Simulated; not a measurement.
# CaO (Lime, Fm-3m) under uniaxial strain along [110]

Wanted: the shifts of the zone-centre modes of CaO (Lime, Fm-3m) with strain.

Program: an electronic-structure code. Level of theory: DFT LDA, scalar-relativistic, plane waves, PAW; PAW set soft_1. Results are calculated unless marked as measured.

**1. Set-up**

Symmetry: Fm-3m, No. 225, cubic system. The conventional cell has a = 4.813 Å, b = 4.813 Å, c = 4.813 Å, α = 90.00°, β = 90.00°, γ = 90.00°. Nearest to O lie 6 Ca at 2.41 Å. Nearest to Ca lie 6 O at 2.41 Å. Farther neighbours and most contacts between anions are not listed.

**2. Bringing the structure to rest**

Harmonic phonons are second derivatives at a point where the forces vanish, and they are wanted at zero stress, so atoms and cell are relaxed first.

input.yaml reads:

```yaml
crystal:
  lattice:
    - [0.0, 2.4065, 2.4065]
    - [2.4065, 0.0, 2.4065]
    - [2.4065, 2.4065, 0.0]
  atoms:
    - { symbol: O, position: [0.5, 0.5, 0.5] }
    - { symbol: Ca, position: [0.0, 0.0, 0.0] }
kpoints:
  mp_grid: { grid: [8, 8, 8] }
hamiltonian:
  xc: lda
  pseudopotentials: { kind: paw, paw: { folder: soft_1 }, xc_functional: pbe }
scf:
  occupations: { method: gaussian, width: 0.02 }
output:
  forces: true
  stress: true
  eigenvalues: true
relax:
  adjacent_minimum: "off"
  f_tol: 0.005
  max_steps: 80
  cell: { stress_tol: 0.05 }
```

Run with:

```
$ dft run input.yaml --threads 4 --pin off --max-ram 10240MiB --backend cpu --events-out ev --progress --plain --runs-dir out
```

Numbers of over 12 decimals in the logs are rounded to 6 here.

What it wrote:

```text
Engine: dft, x86_64-unknown-linux-gnu
Pseudopotentials: kind: paw
Pseudopotential: O, paw, valence charge 6, recommended cutoff 420 eV (normal), soft_1/O.paw
Pseudopotential: Ca, paw, valence charge 10, recommended cutoff 420 eV (normal), soft_1/Ca.paw
Functional definition: SPW92
  exchange = slater_x
  correlation = pw_c
Crystal: 2 atoms, lattice volume = 27.873 Å³
Basis set: ecut = 420 eV, 537 PW (Γ)
Bands: 12, of which v1, the nominal top of the filled ones, is band 8 counted from 1 (7 counted from 0)
Symmetry: 48 space group operations
Space group: Fm-3m (ITA 225), of the structure as read, at distance tolerance 3.0e-5 Å
k-points: 29 of 512
Non-local potential: O, projectors of the file, l = 0: 2, l = 1: 2, l = 2: 1
Non-local potential: Ca, projectors of the file, l = 0: 3, l = 1: 2, l = 2: 2
PAW form: soft (Blöchl's): semilocal exchange-correlation on the pseudo side does not see the compensation charge
PAW frozen core: O, regenerated for the run's functional, and the local potential with it (the file was generated under x = pbe(κ = 0.804, μ = 0.219515), c = pbe(β = 0.066725))
PAW frozen core: Ca, regenerated for the run's functional, and the local potential with it (the file was generated under x = pbe(κ = 0.804, μ = 0.219515), c = pbe(β = 0.066725))
PAW one-centre angular grid: O, 110 points (default); XC on 64 Gauss nodes
PAW one-centre angular grid: Ca, 110 points (default); XC on 64 Gauss nodes
Initial density: superposition of atomic densities (chi_scale 0.1, normalization cell, long waves kept (reshape's long-wave potential 0.00 eV rms))
Initial wavefunctions: pseudopotential atomic-orbital guess
Functional: x = slater, c = lda
SCF iter   1: F=—  HF=-2332.394860 eV  |F-HF|=—  |Δ(HF+E_count)|=         —  Δρ=1.15e-1  dr2=3.36e0  ethr=3.10e-3  ⟨swp⟩=7.2  Hψ=2448  notcnv=0
preconditioner: auto → none  [insulator: Δε(μ)=1.763 eV  Ē_g=17.369 eV  σ=0.020 eV  W_gap=1.00  n_scr=8 (ndim 8)  ℏωp=26.3 eV  f_vac=0.000  D(μ)=0.00/eV (n_scr^D=0)  ε∞_Penn≈3.3]
SCF iter   2: F=—  HF=-2331.595629 eV  |F-HF|=—  |Δ(HF+E_count)|=   7.99e-1  Δρ=2.03e-2  dr2=1.05e-1  ethr=3.10e-3  ⟨swp⟩=2.8  Hψ=962  notcnv=0
SCF iter   3: F=—  HF=-2331.597726 eV  |F-HF|=—  |Δ(HF+E_count)|=   2.10e-3  Δρ=9.25e-3  dr2=1.98e-2  ethr=6.59e-4  ⟨swp⟩=2.1  Hψ=466  notcnv=0
SCF iter   4: F=—  HF=-2331.603962 eV  |F-HF|=—  |Δ(HF+E_count)|=   6.24e-3  Δρ=7.47e-4  dr2=1.51e-4  ethr=1.24e-4  ⟨swp⟩=2.6  Hψ=551  notcnv=0
SCF iter   5: F=—  HF=-2331.603935 eV  |F-HF|=—  |Δ(HF+E_count)|=   2.72e-5  Δρ=1.42e-4  dr2=4.99e-6  ethr=9.42e-7  ⟨swp⟩=2.1  Hψ=666  notcnv=0
SCF iter   6: F=—  HF=-2331.603935 eV  |F-HF|=—  |Δ(HF+E_count)|=   6.08e-7  Δρ=3.46e-5  dr2=3.15e-7  ethr=3.12e-8  ⟨swp⟩=2.0  Hψ=435  notcnv=0
SCF iter   7: F=-2331.603935 eV  HF=-2331.603935 eV  |F-HF|=1.44e-8  |Δ(HF+E_count)|=   6.88e-8  Δρ=7.20e-6  dr2=1.57e-8  ethr=6.25e-10  ⟨swp⟩=4.8  Hψ=1470  notcnv=0
SCF 1 converged in 7 iterations: F = -2331.603935 eV  dr2 = 1.57e-8
  greatest PAW one-centre occupation: 0.996 electrons in one spin orbital (limit 2), on the Ca atom at site 1 (counted from 0), in its partial waves of l = 0
relax step   1: F+E_penalty+E_count = -2331.60393523 eV  Δ(F+E_penalty+E_count) = +0.000e0 eV  max|allowed force component| = 4.444e-29 eV/Å  Δτ_max = 0.0000 Å  P = -7.418 GPa  Ω = 27.873 Å³  (7 SCF iters, dr2 threshold 1.00e-7 eV, accepted)
Crystal: 2 atoms, lattice volume = 25.711 Å³
Basis set: ecut = 420 eV, 531 PW (Γ)
Initial density: handed on by an earlier stage of this run
Initial wavefunctions: those handed on with the density
iter 1 solved again at ethr=2.12e-5 eV; its pass at ethr=3.10e-3 eV (dr2=3.39e-3 eV) is discarded
SCF iter   1: F=—  HF=-2331.650133 eV  |F-HF|=—  |Δ(HF+E_count)|=         —  Δρ=4.23e-3  dr2=3.38e-3  ethr=2.12e-5  ⟨swp⟩=1.2  Hψ=2552  notcnv=0
preconditioner: auto → none  [insulator: Δε(μ)=3.435 eV  Ē_g=18.198 eV  σ=0.020 eV  W_gap=1.00  n_scr=8 (ndim 8)  ℏωp=27.4 eV  f_vac=0.000  D(μ)=0.00/eV (n_scr^D=0)  ε∞_Penn≈3.3]
SCF iter   2: F=—  HF=-2331.649264 eV  |F-HF|=—  |Δ(HF+E_count)|=   8.69e-4  Δρ=1.56e-3  dr2=5.34e-4  ethr=2.11e-5  ⟨swp⟩=2.9  Hψ=684  notcnv=0
SCF iter   3: F=—  HF=-2331.649317 eV  |F-HF|=—  |Δ(HF+E_count)|=   5.39e-5  Δρ=1.59e-3  dr2=4.87e-4  ethr=3.34e-6  ⟨swp⟩=2.7  Hψ=638  notcnv=0
SCF iter   4: F=—  HF=-2331.649233 eV  |F-HF|=—  |Δ(HF+E_count)|=   8.48e-5  Δρ=3.18e-4  dr2=1.31e-5  ethr=3.04e-6  ⟨swp⟩=2.0  Hψ=445  notcnv=0
SCF iter   5: F=—  HF=-2331.649236 eV  |F-HF|=—  |Δ(HF+E_count)|=   3.77e-6  Δρ=3.61e-5  dr2=1.25e-7  ethr=1.25e-9  ⟨swp⟩=3.0  Hψ=1382  notcnv=0
SCF iter   6: F=-2331.649236 eV  HF=-2331.649236 eV  |F-HF|=1.77e-10  |Δ(HF+E_count)|=   5.68e-8  Δρ=1.70e-6  dr2=3.43e-10  ethr=7.79e-10  ⟨swp⟩=2.4  Hψ=1101  notcnv=0
SCF 2 converged in 6 iterations: F = -2331.649236 eV  dr2 = 3.43e-10
relax step   2: F+E_penalty+E_count = -2331.64923646 eV  Δ(F+E_penalty+E_count) = -4.530e-2 eV  max|allowed force component| = 2.695e-30 eV/Å  Δτ_max = 0.0000 Å  P = +2.123 GPa  Ω = 25.711 Å³  energy of the carried Pulay correction = +5.052e-3 eV  (6 SCF iters, dr2 threshold 2.00e-7 eV, accepted)
Crystal: 2 atoms, lattice volume = 26.163 Å³
iter 1 solved again at ethr=1.43e-6 eV; its pass at ethr=3.10e-3 eV (dr2=2.29e-4 eV) is discarded
SCF iter   1: F=—  HF=-2331.650837 eV  |F-HF|=—  |Δ(HF+E_count)|=         —  Δρ=1.03e-3  dr2=2.01e-4  ethr=1.43e-6  ⟨swp⟩=1.7  Hψ=2494  notcnv=0
preconditioner: auto → none  [insulator: Δε(μ)=3.448 eV  Ē_g=18.123 eV  σ=0.020 eV  W_gap=1.00  n_scr=8 (ndim 8)  ℏωp=27.2 eV  f_vac=0.000  D(μ)=0.00/eV (n_scr^D=0)  ε∞_Penn≈3.2]
SCF iter   2: F=—  HF=-2331.650793 eV  |F-HF|=—  |Δ(HF+E_count)|=   4.44e-5  Δρ=4.22e-4  dr2=4.54e-5  ethr=1.26e-6  ⟨swp⟩=2.8  Hψ=636  notcnv=0
SCF iter   3: F=—  HF=-2331.650789 eV  |F-HF|=—  |Δ(HF+E_count)|=   3.19e-6  Δρ=4.00e-4  dr2=3.09e-5  ethr=2.84e-7  ⟨swp⟩=2.1  Hψ=458  notcnv=0
SCF iter   4: F=—  HF=-2331.650784 eV  |F-HF|=—  |Δ(HF+E_count)|=   4.98e-6  Δρ=7.62e-5  dr2=7.38e-7  ethr=1.93e-7  ⟨swp⟩=2.0  Hψ=435  notcnv=0
SCF iter   5: F=-2331.650785 eV  HF=-2331.650785 eV  |F-HF|=7.68e-10  |Δ(HF+E_count)|=   1.92e-7  Δρ=7.87e-6  dr2=5.32e-9  ethr=1.25e-9  ⟨swp⟩=5.0  Hψ=1614  notcnv=0
SCF 3 converged in 5 iterations: F = -2331.650785 eV  dr2 = 5.32e-9
relax step   3: F+E_penalty+E_count = -2331.65078455 eV  Δ(F+E_penalty+E_count) = -1.548e-3 eV  max|allowed force component| = 7.198e-30 eV/Å  Δτ_max = 0.0000 Å  P = -0.217 GPa  Ω = 26.163 Å³  energy of the carried Pulay correction = +3.964e-3 eV  (5 SCF iters, dr2 threshold 2.00e-7 eV, accepted)
[...]
relax step   4: F+E_penalty+E_count = -2331.65091616 eV  Δ(F+E_penalty+E_count) = -1.316e-4 eV  max|allowed force component| = 5.719e-30 eV/Å  Δτ_max = 0.0000 Å  P = -0.005 GPa  Ω = 26.120 Å³  energy of the carried Pulay correction = +4.066e-3 eV  (4 SCF iters, dr2 threshold 1.18e-7 eV, accepted)
[...]
relax step   5: F+E_penalty+E_count = -2331.64799576 eV  Δ(F+E_penalty+E_count) = +2.920e-3 eV  max|allowed force component| = 6.804e-30 eV/Å  Δτ_max = 0.0000 Å  P = -0.211 GPa  Ω = 26.120 Å³  stress off target by 2.11e-1 GPa  SCF on the basis re-selected at this cell (its energy is not comparable with the rows above)  (7 SCF iters)
[...]
relax step   6: F+E_penalty+E_count = -2331.64812393 eV  Δ(F+E_penalty+E_count) = -1.282e-4 eV  max|allowed force component| = 1.072e-29 eV/Å  Δτ_max = 0.0000 Å  P = +0.001 GPa  Ω = 26.078 Å³  energy of the carried Pulay correction = +1.005e-4 eV  (4 SCF iters, dr2 threshold 1.11e-7 eV, accepted)
iter 1 solved again at ethr=1.74e-6 eV; its pass at ethr=3.10e-3 eV (dr2=2.78e-4 eV) is discarded
SCF iter   1: F=—  HF=-2331.648078 eV  |F-HF|=—  |Δ(HF+E_count)|=         —  Δρ=8.52e-6  dr2=1.05e-8  ethr=1.74e-6  ⟨swp⟩=2.3  Hψ=3245  notcnv=0
eigensolver tolerance schedule: the retry pair's looser diagonalisation over-reported the residual by 26600.45 of it (diagonalisation noise at an unbounded share of the residual, at the tolerance the schedule requests for it); recorded, not acted on — ethr = c·dr2/N_el stays at c = 1.0e-1
SCF iter   2: F=—  HF=-2331.648079 eV  |F-HF|=—  |Δ(HF+E_count)|=   5.76e-7  Δρ=8.62e-6  dr2=1.68e-8  ethr=6.54e-11  ⟨swp⟩=3.0  Hψ=680  notcnv=0
SCF iter   3: F=—  HF=-2331.648079 eV  |F-HF|=—  |Δ(HF+E_count)|=   3.27e-9  Δρ=2.85e-6  dr2=9.15e-10  ethr=6.54e-11  ⟨swp⟩=2.0  Hψ=439  notcnv=0
SCF iter   4: F=—  HF=-2331.648079 eV  |F-HF|=—  |Δ(HF+E_count)|=  3.22e-10  Δρ=1.67e-6  dr2=6.28e-10  ethr=5.72e-12  ⟨swp⟩=2.0  Hψ=570  notcnv=0
SCF iter   5: F=—  HF=-2331.648079 eV  |F-HF|=—  |Δ(HF+E_count)|=  1.56e-10  Δρ=7.96e-7  dr2=1.43e-10  ethr=3.92e-12  ⟨swp⟩=1.9  Hψ=495  notcnv=0
SCF iter   6: F=-2331.648079 eV  HF=-2331.648079 eV  |F-HF|=4.55e-13  |Δ(HF+E_count)|=  4.18e-11  Δρ=7.00e-8  dr2=9.71e-13  ethr=1.00e-12  ⟨swp⟩=3.4  Hψ=1445  notcnv=0
SCF 7 converged in 6 iterations: F = -2331.648079 eV  dr2 = 9.71e-13
relax step   7: F+E_penalty+E_count = -2331.64807873 eV  Δ(F+E_penalty+E_count) = +4.520e-5 eV  max|allowed force component| = 7.067e-30 eV/Å  Δτ_max = 0.0000 Å  P = -0.003 GPa  Ω = 26.078 Å³  stress off target by 2.75e-3 GPa  SCF on the basis re-selected at this cell (its energy is not comparable with the rows above)  (6 SCF iters)
basis re-selected at this cell: Δ(F+E_penalty+E_count) = +4.520e-5 eV, ΔP = -0.004 GPa vs the last step (what re-selecting the basis moved, of the pressure what is left beyond the Pulay correction that the steps carried, after the strain that the cell walked since its last selection, with what the two solves' SCF thresholds leave and, on support functions, any second-order correction that the steps lacked; it is no m [...]
SCF converged after 6 iterations
Free energy (F): -2331.648079 eV
Harris-Foulkes:  -2331.648079 eV  (|F-HF|=4.55e-13)
Internal energy: -2331.648079 eV  (E = F + TS)
E sigma→0 (E₀):  -2331.648079 eV
Fermi energy:    9.732088 eV
--- Per-component energies (eV) ---
  E_band       = -91.442280
  E_kinetic    = 425.273868
  E_local      = -860.332087  (includes V_loc(G=0)·N_el)
  E_nonlocal   = 147.946586
  E_hartree    = 282.393565
  E_xc         = -198.969510
  E_vxc        = -251.549526  (∫ρ·V_xc dr)
  E_paw        = -974.639263  (= ΣΔE_a)
  E_vpaw       = -117.569034  (= ΣTr[D̂ρ^β])
  E_aug_tail   = 0.000787  (compensation charges beyond the density's cutoff)
  E_ewald      = -1153.702112
  E_core_change = 0.380088  (= ΣΔE_core)
  E_smearing   = -0.000000  (= −TS)
  E_closure    = -0.000000  (closes the sum)
  Σ components = -2331.648079   (vs F -2331.648079, Δ=0.00e0)
--- Forces (eV/Å), atoms counted from 1 ---
  atom   1  O      0.00000000    -0.00000000     0.00000000
  atom   2  Ca     0.00000000     0.00000000     0.00000000
  max |Σ_I F_I| component: 1.43e-29 eV/Å
--- Stress (GPa, compression-positive) ---
       -0.002748      -0.000000      -0.000000
       -0.000000      -0.002748      -0.000000
       -0.000000      -0.000000      -0.002748
  P = ⅓ Tr σ = -0.0027 GPa (-0.027 kbar)
--- Band table (eV; the first three rows and the last of 29) ---
  k-point 0: bands = [... 4 lower, -7.3202, 8.0078, 8.0078, 8.0078, 13.0990, 14.2775, 14.2775, 14.2775]
  k-point 1: bands = [... 4 lower, -7.0142, 7.4393, 7.7681, 7.7681, 13.7918, 14.2416, 14.5682, 14.5682]
  k-point 2: bands = [... 4 lower, -6.4388, 6.3622, 7.2602, 7.2602, 14.3292, 15.2787, 15.3343, 15.3343]
  k-point 28: bands = [... 4 lower, -6.5413, 6.5980, 6.9379, 6.9379, 14.3960, 14.3960, 16.8291, 17.9781]
--- Relaxed structure (5 steps of the walk, 5 accepted, 2 SCFs on fresh bases) ---
  F+E_penalty+E_count = -2331.64807873 eV   max|allowed force component| = 7.067e-30 eV/Å   (the final SCF, on the basis selected at the relaxed cell)
  cell:  # Å, volume = 26.0779 Å³
    - [0, 2.353681, 2.353681]
    - [2.353681, 0, 2.353681]
    - [2.353681, 2.353681, 0]
  atoms:
    - { symbol: O, position: [0.5, 0.5, 0.5] }
    - { symbol: Ca, position: [0, 0, 0] }
```

It took 8 s on 4 threads of Intel Xeon at 2.50GHz (Skylake/Cascade Lake), shared host; peak memory 0.3 GiB.

Step by step:

```csv
step,energy less that of the first step (eV),largest force component (eV/Å),pressure (GPa),volume (Å³)
1,0.0000,0.0000,-7.42,27.87
2,-0.0453,0.0000,2.12,25.71
3,-0.0468,0.0000,-0.22,26.16
4,-0.0470,0.0000,-0.01,26.12
5*,-0.0441,0.0000,-0.21,26.12
6,-0.0442,0.0000,0.00,26.08
7*,-0.0441,0.0000,0.00,26.08
```

Relaxation steps marked * repeat the geometry before them on a plane-wave basis chosen anew for their cell, so energy and pressure can jump there.

The run keeps the 48 symmetry operations that it works with, so distortions that break them were not tested.

```csv
"conventional cell, symmetrised",before,after,change
a (Å),4.813,4.707,-2.2 %
b (Å),4.813,4.707,-2.2 %
c (Å),4.813,4.707,-2.2 %
volume (Å³/atom),13.94,13.04,-6.4 %
```

Final coordinates:

```
O Ca
1.0
     0.00000    2.35368    2.35368
     2.35368    0.00000    2.35368
     2.35368    2.35368    0.00000
O Ca
1 1
Direct
  0.50000 0.50000 0.50000
  0.00000 0.00000 0.00000
```

This step gave:

* pressure: -0.002748 GPa
* gap on the k-mesh: 3.449 eV
* volume per atom: 13.04 Å³

In this step the volume went from 13.94 to 13.04 Å³/atom.

**3. Tight relaxation**

Phonons need small forces and stress, so the relaxation is finished with tight tolerances on 8×8×8 k points.

input.yaml, the sections that differ from step 2:

```yaml
crystal:
  lattice:
    - [0.0, 2.3536805521, 2.3536805521]
    - [2.3536805521, 0.0, 2.3536805521]
    - [2.3536805521, 2.3536805521, 0.0]
  atoms:
    - { symbol: O, position: [0.5, 0.5, 0.5] }
    - { symbol: Ca, position: [0.0, 0.0, 0.0] }
scf:
  occupations: { method: fixed }
output:
  forces: true
  stress: true
  eigenvalues: true
  write_density: true
  write_potential: true
  elf: true
  volumetric_format: npy
relax:
  adjacent_minimum: "off"
  f_tol: 0.001
  max_steps: 60
  cell: { stress_tol: 0.01 }
# kpoints, hamiltonian: as in step 2
```

What it wrote:

```text
[...]
Crystal: 2 atoms, lattice volume = 26.078 Å³
Basis set: ecut = 420 eV, 531 PW (Γ)
Bands: 12, of which v1, the nominal top of the filled ones, is band 8 counted from 1 (7 counted from 0)
Symmetry: 48 space group operations
[...]
k-points: 29 of 512
[...]
k-point 28: bands = [... 4 lower, -6.5413, 6.5980, 6.9379, 6.9379, 14.3960, 14.3960, 16.8291, 17.9781]
--- Relaxed structure (1 steps of the walk, 1 accepted, 1 SCFs on fresh bases) ---
[...]
cell:  # Å, volume = 26.0779 Å³
    - [0.0, 2.3536805521, 2.3536805521]
    - [2.3536805521, 0.0, 2.3536805521]
    - [2.3536805521, 2.3536805521, 0.0]
  atoms:
    - { symbol: O, position: [0.5, 0.5, 0.5] }
    - { symbol: Ca, position: [0.0, 0.0, 0.0] }
[key lines of the parts left out:]
SCF converged after 6 iterations
Free energy (F): -2331.648079 eV
Fermi energy:    8.007814 eV
P = ⅓ Tr σ = -0.0028 GPa (-0.028 kbar)
```

It took 3.1 s on 4 threads; peak memory 0.3 GiB.

Little changed from the start: no atom moved by 0.005 Å and no cell edge by 0.1 %.

This step gave:

```yaml
pressure: -0.002753 GPa
```

Valence density in the ac plane of the conventional cell at fractional y = 0.000, with atoms of O and Ca within 0.2 Å of it. It is the smooth field of the valence electrons, not physical close to the nuclei.

Ten even steps from '0' (0.1 e/Å³) to '9' (7.6 e/Å³), each cell a mean:
```
74100267300026
31000012100012
00000000000000
00000000000000
21000123100001
73000267410015
94100378510027
42000145300013
00000011000000
00000000000000
10000000000001
53000134200014
85100279410037
```
Columns run along a (4.7 Å), rows up along c (4.7 Å), edges of the conventional cell, whose origin can differ from the input's. Atoms in or near the plane, at fractional coordinates: O at (0.50, 0.00), O at (0.00, 0.50), Ca at (0.00, 0.00), Ca at (0.50, 0.50).

Electrostatic potential energy in the ac plane of the conventional cell at fractional y = 0.000, with atoms of O and Ca within 0.2 Å of it. With pseudopotentials it is smooth inside the atoms' cores, unlike the true potential.

Ten even steps from '_' (-58 eV) to '@' (12 eV), each cell a mean:
```
__::**@@@@##==--++@@@@%%==__
==**%%@@@@@@####%%@@@@@@##++
%%%%@@@@@@@@@@@@@@@@@@@@@@%%
@@@@@@@@@@@@%%%%%%@@@@@@@@@@
##%%@@@@@@##++==**%%@@@@@@##
--++@@@@%%==..__::**@@@@##==
::==%%@@%%--____..**@@@@**--
++**@@@@%%**::..==##@@@@%%++
@@@@@@@@@@%%##**##%%@@@@@@@@
@@@@@@@@@@@@@@@@@@@@@@@@@@@@
**##@@@@@@@@@@@@@@@@@@@@%%##
::==##@@@@%%++++##@@@@%%**::
__..**@@@@**--::==%%@@%%==__
```
Columns run along a (4.7 Å; values clipped at the 3rd and 97th percentile), rows up along c (4.7 Å), edges of the conventional cell, whose origin can differ from the input's. Atoms in or near the plane, at fractional coordinates: O at (0.50, 0.00), O at (0.00, 0.50), Ca at (0.00, 0.00), Ca at (0.50, 0.50).

ELF in the ac plane of the conventional cell at fractional y = 0.000, with atoms of O and Ca within 0.2 Å of it. It is the smooth field of the valence electrons, not physical close to the nuclei.

Values, 13 rows by 14 columns, each cell a mean:
```
0.81 0.84 0.64 0.15 0.49 0.79 0.68 0.60 0.78 0.72 0.23 0.35 0.80 0.83
0.79 0.70 0.35 0.09 0.39 0.71 0.77 0.78 0.76 0.59 0.17 0.17 0.57 0.76
0.32 0.22 0.08 0.05 0.17 0.33 0.39 0.40 0.36 0.25 0.08 0.05 0.16 0.28
0.39 0.35 0.25 0.09 0.05 0.14 0.26 0.31 0.22 0.09 0.05 0.15 0.30 0.37
0.77 0.75 0.59 0.18 0.15 0.55 0.76 0.78 0.68 0.35 0.09 0.38 0.70 0.77
0.60 0.77 0.71 0.23 0.33 0.80 0.83 0.81 0.84 0.63 0.16 0.49 0.80 0.71
0.45 0.74 0.73 0.24 0.40 0.82 0.81 0.78 0.84 0.69 0.18 0.51 0.80 0.59
0.75 0.80 0.67 0.20 0.27 0.72 0.83 0.84 0.82 0.52 0.12 0.45 0.78 0.77
0.66 0.61 0.44 0.13 0.09 0.34 0.55 0.60 0.46 0.18 0.06 0.29 0.56 0.64
0.22 0.18 0.11 0.05 0.07 0.14 0.20 0.21 0.17 0.11 0.06 0.08 0.15 0.20
0.58 0.45 0.18 0.06 0.27 0.54 0.63 0.64 0.59 0.44 0.14 0.07 0.31 0.53
0.83 0.80 0.51 0.12 0.44 0.78 0.78 0.75 0.79 0.67 0.21 0.25 0.72 0.84
0.78 0.84 0.69 0.18 0.50 0.80 0.60 0.45 0.74 0.73 0.24 0.40 0.82 0.81
```
Columns run along a (4.7 Å), rows up along c (4.7 Å), edges of the conventional cell, whose origin can differ from the input's. Atoms in or near the plane, at fractional coordinates: O at (0.50, 0.00), O at (0.00, 0.50), Ca at (0.00, 0.00), Ca at (0.50, 0.50).

The forces vanish by symmetry and the pressure is -0.003 GPa, within the tolerances set. The cell now holds 13.04 Å³/atom.

(Part 1 of 3 ends here.)

[Logs are printed without paths, hosts, clocks, repeated set-up lines and the standing remarks that a program may print on its own settings, such as how far it seeks lower states.]

[Hosts, paths, dates, database ids (printed as entryN), source tags and the programs' standing remarks are cut or masked in the printed files.]
